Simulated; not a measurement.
## SrLi2SnS4: what the settings do to the optical spectrum

Settings are changed, step by step, from a base run on SrLi2SnS4.

Method: DFT, LDA, plane-wave PAW, default files, scalar-relativistic, independent-particle optical response without local fields.

Most raw output is cut from this account.

## 1. The structure

It takes space group I-42m (No. 121, tetragonal). Conventional cell: a = 6.659 Å, b = 6.659 Å, c = 7.918 Å, α = 90.00°, β = 90.00°, γ = 90.00°. Nearest to Sn lie 4 S at 2.37 Å. Nearest to Sr lie 8 S at 3.08 to 3.25 Å. S has 1 Sn at 2.37 Å and 2 Li at 2.47 Å and 2 Sr at 3.08 to 3.25 Å nearest. Nearest to Li lie 4 S at 2.47 Å. Farther neighbours and most contacts between anions are not listed.

As a file:

```cif
data_structure
_symmetry_space_group_name_H-M 'P 1'
_symmetry_Int_Tables_number 1
_cell_length_a 6.1518
_cell_length_b 6.1518
_cell_length_c 6.1518
_cell_angle_alpha 114.466
_cell_angle_beta 114.466
_cell_angle_gamma 99.886
_cell_volume 175.55
loop_
_atom_site_label
_atom_site_type_symbol
_atom_site_fract_x
_atom_site_fract_y
_atom_site_fract_z
_atom_site_occupancy
Sn1 Sn 0.00000 0.00000 0.00000 1
Sr2 Sr 0.50000 0.50000 0.00000 1
S3 S 0.37794 0.96474 0.00000 1
S4 S 0.62206 0.62206 0.58680 1
S5 S 0.96474 0.37794 0.00000 1
S6 S 0.03526 0.03526 0.41320 1
Li7 Li 0.75000 0.25000 0.50000 1
Li8 Li 0.25000 0.75000 0.50000 1
```

## 2. Spectrum

The spectrum is a sum over vertical transitions between filled and empty bands at the fixed density, so many empty bands are needed.

Input file input.yaml:

```yaml
crystal:
  lattice:
    - [-3.3295, 3.3295, 3.959]
    - [3.3295, -3.3295, 3.959]
    - [3.3295, 3.3295, -3.959]
  atoms:
    - { symbol: Sn, position: [0.0, 0.0, 0.0] }
    - { symbol: Sr, position: [0.5, 0.5, 0.0] }
    - { symbol: S, position: [0.37794, 0.96474, 0.0] }
    - { symbol: S, position: [0.62206, 0.62206, 0.5868] }
    - { symbol: S, position: [0.96474, 0.37794, 0.0] }
    - { symbol: S, position: [0.03526, 0.03526, 0.4132] }
    - { symbol: Li, position: [0.75, 0.25, 0.5] }
    - { symbol: Li, position: [0.25, 0.75, 0.5] }
kpoints:
  mp_grid: { grid: [5, 5, 5] }
scf:
  occupations: { method: fixed }
hamiltonian:
  xc: lda
  pseudopotentials: { kind: paw }
output:
  optics:
    e_range: [0, 14]
    de: 0.05
    sigma: 0.1
    nscf_kmesh: { grid: [6, 6, 6] }
    bands: { spectra_wanted_up_to: 14 }
```

Command:

```sh
dft run input.yaml --threads 4 --pin off --max-ram 8192MiB --backend cpu --events-out ev --progress --plain --runs-dir out
```

Run time: 2.3 min. Hardware: 4 threads of Intel Xeon at 2.50GHz (Skylake/Cascade Lake), shared host; peak memory 1.7 GiB.

Read-outs, printed or worked out from the files:

```
electronic dielectric constant ε∞, mean over x, y and z (by symmetry where fewer were run)                                                          : 6.038
absorption onset, first axis (α over 10⁴ cm⁻¹, or the direct gap if that lies higher)                                                               : 2.843 eV
main peak of Im epsilon, first axis                                                                                                                 : 5.332 eV
photocurrent from vertical transitions in a film 500 nm thick on a perfect mirror (two passes), AM1.5G, no front reflection, all carriers collected : 3.063 mA/cm²
least direct gap on the mesh                                                                                                                        : 2.455 eV
bands summed                                                                                                                                        : 78
spectra valid up to                                                                                                                                 : 19.85 eV
program's estimate of the k-sum error in Im epsilon                                                                                                 : 0.04 %
electrons in the f-sum                                                                                                                              : 37.45
```

The Im ε has structure finer than the step of the table below, so its rows give means over 0.5 eV, whole bins alone (the curve runs from 0 to 14 eV). Peaks (eV: height): E ∥ x or y 3.35: 8.21, 5.35: 12.1; E ∥ z 3.30: 5.41, 5.30: 10.8, 6.25: 10.4.

The Im ε by photon energy; means over each step:

```csv
photon energy (eV),E ∥ x or y,E ∥ z
2.0,0,0
2.5,0.00525,0.00133
3.0,1.79,1.55
3.5,6.68,4.12
4.0,3.33,2.80
4.5,5.86,6.21
5.0,8.70,8.40
5.5,10.6,9.17
6.0,8.65,9.81
6.5,7.57,9.91
7.0,6.52,7.17
7.5,4.78,5.36
8.0,4.11,3.70
8.5,4.15,2.96
9.0,3.11,2.84
9.5,3.04,2.34
10.0,2.89,2.43
10.5,2.76,2.34
11.0,2.41,2.35
11.5,1.76,1.71
12.0,1.16,1.41
12.5,0.927,1.01
13.0,0.739,0.813
13.5,0.605,0.743
```

## 3. Scissors of 0.4 eV

The gap is opened by hand; the transitions move up and the static response falls.

Changes to input.yaml since step 2:

```diff
@@ -26,2 +26,3 @@
     sigma: 0.1
+    scissors: 0.4
     nscf_kmesh: { grid: [6, 6, 6] }
```

The job ended after 2.2 min (4 threads; peak memory 1.7 GiB; 7.7 min of CPU time).

Read-outs, printed or worked out from the files:

```
electronic dielectric constant ε∞, mean over x, y and z (by symmetry where fewer were run)                                                          : 5.705
absorption onset, first axis (α over 10⁴ cm⁻¹, or the direct gap if that lies higher)                                                               : 3.233 eV
main peak of Im epsilon, first axis                                                                                                                 : 5.732 eV
photocurrent from vertical transitions in a film 500 nm thick on a perfect mirror (two passes), AM1.5G, no front reflection, all carriers collected : 1.076 mA/cm²
least direct gap on the mesh                                                                                                                        : 2.855 eV
bands summed                                                                                                                                        : 77
spectra valid up to                                                                                                                                 : 19.53 eV
electrons in the f-sum                                                                                                                              : 37.35
```

The runs together, line E ∥ x or y. Im ε, E ∥ x or y against photon energy; read off at these points:

```csv
photon energy (eV),base run,scissors of 0.4 eV
2.500,9.6e-4,0
2.750,0.0392,1.7e-5
3.000,1.02,0.00453
3.250,6.65,0.237
3.350,8.21,0.709
3.500,7.09,2.20
3.750,4.45,8.21
4.000,2.79,5.92
4.250,4.21,3.46
4.500,6.36,2.78
4.750,6.42,4.84
5.000,9.06,6.78
5.250,11.3,7.63
5.350,12.1,8.94
5.500,10.6,8.86
5.750,8.86,12.1
6.000,8.75,9.71
6.250,8.13,8.70
6.500,7.52,8.64
6.750,7.07,7.74
7.000,6.70,7.51
7.250,5.56,6.97
7.500,4.91,6.22
7.750,3.77,5.40
8.000,4.06,4.33
8.250,4.64,4.04
8.300,4.75,4.12
8.500,4.31,4.07
8.750,3.35,4.64
9.000,3.09,3.85
9.250,2.90,3.27
9.500,3.15,2.99
9.750,3.02,2.99
10.000,2.79,3.06
10.250,2.90,3.02
10.500,2.71,2.80
10.750,2.73,2.82
11.000,2.34,2.72
11.250,2.17,2.56
11.500,1.72,2.34
11.750,1.41,2.00
12.000,1.15,1.58
12.250,0.999,1.29
12.500,0.937,1.07
12.750,0.840,0.995
13.000,0.724,0.868
13.250,0.656,0.829
13.500,0.592,0.671
13.750,0.580,0.636
14.000,0.569,0.586
```

ε∞ goes from 6.04 to 5.70, the least direct gap goes from 2.46 to 2.86 eV, the onset goes from 2.84 to 3.23 eV and the main peak goes from 5.33 to 5.73 eV, at about the same cost.

## 4. Scissors of 0.8 eV

Changes to input.yaml since step 3:

```diff
@@ -26,3 +26,3 @@
     sigma: 0.1
-    scissors: 0.4
+    scissors: 0.8
     nscf_kmesh: { grid: [6, 6, 6] }
```

The job ended after 2.1 min (4 threads; peak memory 1.7 GiB).

Numbers from this step:

| Item | Value |
| --- | --- |
| electronic dielectric constant ε∞, mean over x, y and z (by symmetry where fewer were run) | 5.417 |
| absorption onset, first axis (α over 10⁴ cm⁻¹, or the direct gap if that lies higher) | 3.624 eV |
| main peak of Im epsilon, first axis | 6.132 eV |
| photocurrent from vertical transitions in a film 500 nm thick on a perfect mirror (two passes), AM1.5G, no front reflection, all carriers collected | 0.3084 mA/cm² |
| least direct gap on the mesh | 3.255 eV |
| spectra valid up to | 19.93 eV |

The Im ε, E ∥ x or y has structure finer than the step of the table below, so its rows give means over 0.5 eV, whole bins alone (the curve runs from 0 to 14 eV). Peaks (eV: height): base run 3.35: 8.21, 5.35: 12.1; scissors of 0.8 eV 4.15: 8.21, 6.15: 12.1.

The runs together, line E ∥ x or y. The Im ε, E ∥ x or y by photon energy; means over each step:

```csv
photon energy (eV),base run,scissors of 0.8 eV
2.0,0,0
2.5,0.00525,0
3.0,1.79,2.7e-5
3.5,6.68,0.121
4.0,3.33,4.77
4.5,5.86,5.02
5.0,8.70,3.86
5.5,10.6,6.95
6.0,8.65,10.4
6.5,7.57,9.39
7.0,6.52,8.27
7.5,4.78,7.24
8.0,4.11,5.89
8.5,4.15,4.22
9.0,3.11,4.35
9.5,3.04,3.62
10.0,2.89,3.00
10.5,2.76,3.04
11.0,2.41,2.83
11.5,1.76,2.66
12.0,1.16,2.19
12.5,0.927,1.48
13.0,0.739,1.04
13.5,0.605,0.858
```

ε∞ goes from 6.04 to 5.42, the least direct gap goes from 2.46 to 3.26 eV, the onset goes from 2.84 to 3.62 eV and the main peak goes from 5.33 to 6.13 eV, at about the same cost.

## 5. Scissors of 1.2 eV

Changes to input.yaml since step 4:

```diff
@@ -26,3 +26,3 @@
     sigma: 0.1
-    scissors: 0.8
+    scissors: 1.2
     nscf_kmesh: { grid: [6, 6, 6] }
```

Elapsed: 2.2 min, on 4 threads; peak memory 1.6 GiB.

Numbers from this step:

| Item | Value |
| --- | --- |
| electronic dielectric constant ε∞, mean over x, y and z (by symmetry where fewer were run) | 5.166 |
| absorption onset, first axis (α over 10⁴ cm⁻¹, or the direct gap if that lies higher) | 4.018 eV |
| main peak of Im epsilon, first axis | 6.532 eV |
| least direct gap on the mesh | 3.655 eV |
| bands summed | 73 |
| spectra valid up to | 19.55 eV |
| program's estimate of the k-sum error in Im epsilon | 0.05 % |
| electrons in the f-sum | 36.90 |

The runs together, line E ∥ x or y. The Im ε, E ∥ x or y by photon energy; read off at these points:

```csv
photon energy (eV),base run,scissors of 1.2 eV
2.500,9.6e-4,0
2.750,0.0392,0
3.000,1.02,0
3.250,6.65,0
3.350,8.21,0
3.500,7.09,0
3.750,4.45,0.00225
4.000,2.79,0.102
4.250,4.21,1.47
4.500,6.36,7.85
4.550,6.70,8.21
4.750,6.42,6.61
5.000,9.06,3.87
5.250,11.3,2.62
5.350,12.1,3.26
5.500,10.6,4.50
5.750,8.86,6.70
6.000,8.75,6.88
6.250,8.13,8.90
6.500,7.52,12.1
6.550,7.50,12.1
6.750,7.07,10.1
7.000,6.70,8.70
7.250,5.56,8.70
7.500,4.91,7.86
7.750,3.77,7.50
8.000,4.06,7.00
8.250,4.64,6.48
8.300,4.75,6.22
8.500,4.31,5.45
8.750,3.35,4.62
9.000,3.09,3.88
9.250,2.90,4.05
9.500,3.15,4.75
9.750,3.02,4.14
10.000,2.79,3.30
10.250,2.90,3.03
10.500,2.71,2.93
10.750,2.73,3.13
11.000,2.34,3.05
11.250,2.17,2.77
11.500,1.72,2.87
11.750,1.41,2.71
12.000,1.15,2.66
12.250,0.999,2.33
12.500,0.937,2.08
12.750,0.840,1.64
13.000,0.724,1.35
13.250,0.656,1.11
13.500,0.592,0.994
13.750,0.580,0.897
14.000,0.569,0.837
```

ε∞ goes from 6.04 to 5.17, the least direct gap goes from 2.46 to 3.66 eV, the onset goes from 2.84 to 4.02 eV and the main peak goes from 5.33 to 6.53 eV, at about the same cost.

## 6. Scissors of 1.6 eV

Changes to input.yaml since step 5:

```diff
@@ -26,3 +26,3 @@
     sigma: 0.1
-    scissors: 1.2
+    scissors: 1.6
     nscf_kmesh: { grid: [6, 6, 6] }
```

It took 2.2 min on 4 threads; peak memory 1.7 GiB.

Read-outs, printed or worked out from the files:

```
electronic dielectric constant ε∞, mean over x, y and z (by symmetry where fewer were run) : 4.945
absorption onset, first axis (α over 10⁴ cm⁻¹, or the direct gap if that lies higher)      : 4.413 eV
main peak of Im epsilon, first axis                                                        : 6.932 eV
least direct gap on the mesh                                                               : 4.055 eV
spectra valid up to                                                                        : 19.95 eV
```

The Im ε, E ∥ x or y has structure finer than the step of the table below, so its rows give means over 0.5 eV, whole bins alone (the curve runs from 0 to 14 eV). Peaks (eV: height): base run 3.35: 8.21, 5.35: 12.1; scissors of 1.6 eV 4.95: 8.21, 6.95: 12.1.

The runs together, line E ∥ x or y. The Im ε, E ∥ x or y by photon energy; means over each step:

```csv
photon energy (eV),base run,scissors of 1.6 eV
2.0,0,0
2.5,0.00525,0
3.0,1.79,0
3.5,6.68,0
4.0,3.33,0.00124
4.5,5.86,0.792
5.0,8.70,6.70
5.5,10.6,3.55
6.0,8.65,5.33
6.5,7.57,7.94
7.0,6.52,10.8
7.5,4.78,8.80
8.0,4.11,7.80
8.5,4.15,6.81
9.0,3.11,5.15
9.5,3.04,4.00
10.0,2.89,4.34
10.5,2.76,3.21
11.0,2.41,3.02
11.5,1.76,2.92
12.0,1.16,2.79
12.5,0.927,2.51
13.0,0.739,1.91
13.5,0.605,1.26
```

ε∞ goes from 6.04 to 4.94, the least direct gap goes from 2.46 to 4.06 eV, the onset goes from 2.84 to 4.41 eV and the main peak goes from 5.33 to 6.93 eV, at about the same cost.

## 7. Scissors of 2 eV

A scissors shift moves all empty bands up rigidly, as a cheap stand-in for the quasiparticle correction.

Changes to input.yaml since step 6:

```diff
@@ -26,3 +26,3 @@
     sigma: 0.1
-    scissors: 1.6
+    scissors: 2.0
     nscf_kmesh: { grid: [6, 6, 6] }
```

The job ended after 2.1 min (4 threads; peak memory 1.7 GiB; 7.3 min of CPU time).

This step gave:

* electronic dielectric constant ε∞, mean over x, y and z (by symmetry where fewer were run): 4.747
* absorption onset, first axis (α over 10⁴ cm⁻¹, or the direct gap if that lies higher): 4.808 eV
* main peak of Im epsilon, first axis: 7.332 eV
* least direct gap on the mesh: 4.455 eV
* bands summed: 71
* spectra valid up to: 19.90 eV
* electrons in the f-sum: 36.64

The Im ε, E ∥ x or y has structure finer than the step of the table below, so its rows give means over 0.5 eV, whole bins alone (the curve runs from 0 to 14 eV). Peaks (eV: height): base run 3.35: 8.21, 5.35: 12.1; scissors of 2 eV 5.35: 8.21, 7.35: 12.1.

The runs together, line E ∥ x or y. Table of Im ε, E ∥ x or y by photon energy; means over each step:

```csv
photon energy (eV),base run,scissors of 2 eV
2.0,0,0
2.5,0.00525,0
3.0,1.79,0
3.5,6.68,0
4.0,3.33,0
4.5,5.86,0.00525
5.0,8.70,1.79
5.5,10.6,6.68
6.0,8.65,3.33
6.5,7.57,5.86
7.0,6.52,8.70
7.5,4.78,10.6
8.0,4.11,8.65
8.5,4.15,7.57
9.0,3.11,6.52
9.5,3.04,4.78
10.0,2.89,4.11
10.5,2.76,4.15
11.0,2.41,3.11
11.5,1.76,3.04
12.0,1.16,2.89
12.5,0.927,2.76
13.0,0.739,2.41
13.5,0.605,1.76
```

ε∞ goes from 6.04 to 4.75, the least direct gap goes from 2.46 to 4.46 eV, the onset goes from 2.84 to 4.81 eV and the main peak goes from 5.33 to 7.33 eV, at about the same cost.

## 8. Runs side by side

Times are for 4 threads of Intel Xeon at 2.50GHz (Skylake/Cascade Lake), shared host. The series side by side:

```csv
no.,run,least direct gap on the mesh (eV),"absorption onset, first axis (α over 10⁴ cm⁻¹, or the direct gap if that lies higher) (eV)","electronic dielectric constant ε∞, mean over x, y and z (by symmetry where fewer were run)","main peak of Im epsilon, first axis (eV)",time,memory (GiB)
1,spectrum,2.455,2.843,6.038,5.332,2.3 min,1.7
2,scissors of 0.4 eV,2.855,3.233,5.705,5.732,2.2 min,1.7
3,scissors of 0.8 eV,3.255,3.624,5.417,6.132,2.1 min,1.7
4,scissors of 1.2 eV,3.655,4.018,5.166,6.532,2.2 min,1.6
5,scissors of 1.6 eV,4.055,4.413,4.945,6.932,2.2 min,1.7
6,scissors of 2 eV,4.455,4.808,4.747,7.332,2.1 min,1.7
```

## 9. What came out

| Item | Value |
| --- | --- |
| electronic dielectric constant ε∞, mean over x, y and z (by symmetry where fewer were run) (independent particles) | 6.04 |
| absorption onset, first axis (α over 10⁴ cm⁻¹, or the direct gap if that lies higher) | 2.84 eV |
| main peak of Im epsilon, first axis | 5.33 eV |
| photocurrent from vertical transitions in a film 500 nm thick on a perfect mirror (two passes), AM1.5G, no front reflection, all carriers collected | 3.06 mA/cm² |

In words: ε∞ moves most in “scissors of 2 eV” (-21 %), “scissors of 1.6 eV” (-18 %) and “scissors of 1.2 eV” (-14 %). The absorption coefficient passes 10⁴ cm⁻¹ at 2.84 eV, inside the visible range. Across the runs of step 8 the least direct gap on the mesh runs from 2.46 eV (spectrum) to 4.46 eV (scissors of 2 eV). Excitons and phonon-assisted transitions are missing, and so are local fields; LDA gaps are as a rule too small, which pulls the onset down and ε∞ up. In the base run ε includes the program's bounded estimate of what the bands above those summed add. Spin-orbit coupling is left out although heavy atoms are present.

[Logs are printed without paths, hosts, clocks, repeated set-up lines and the standing remarks that a program may print on its own settings, such as how far it seeks lower states.]

[Hosts, paths, dates, database ids (printed as entryN), source tags and the programs' standing remarks are cut or masked in the printed files.]
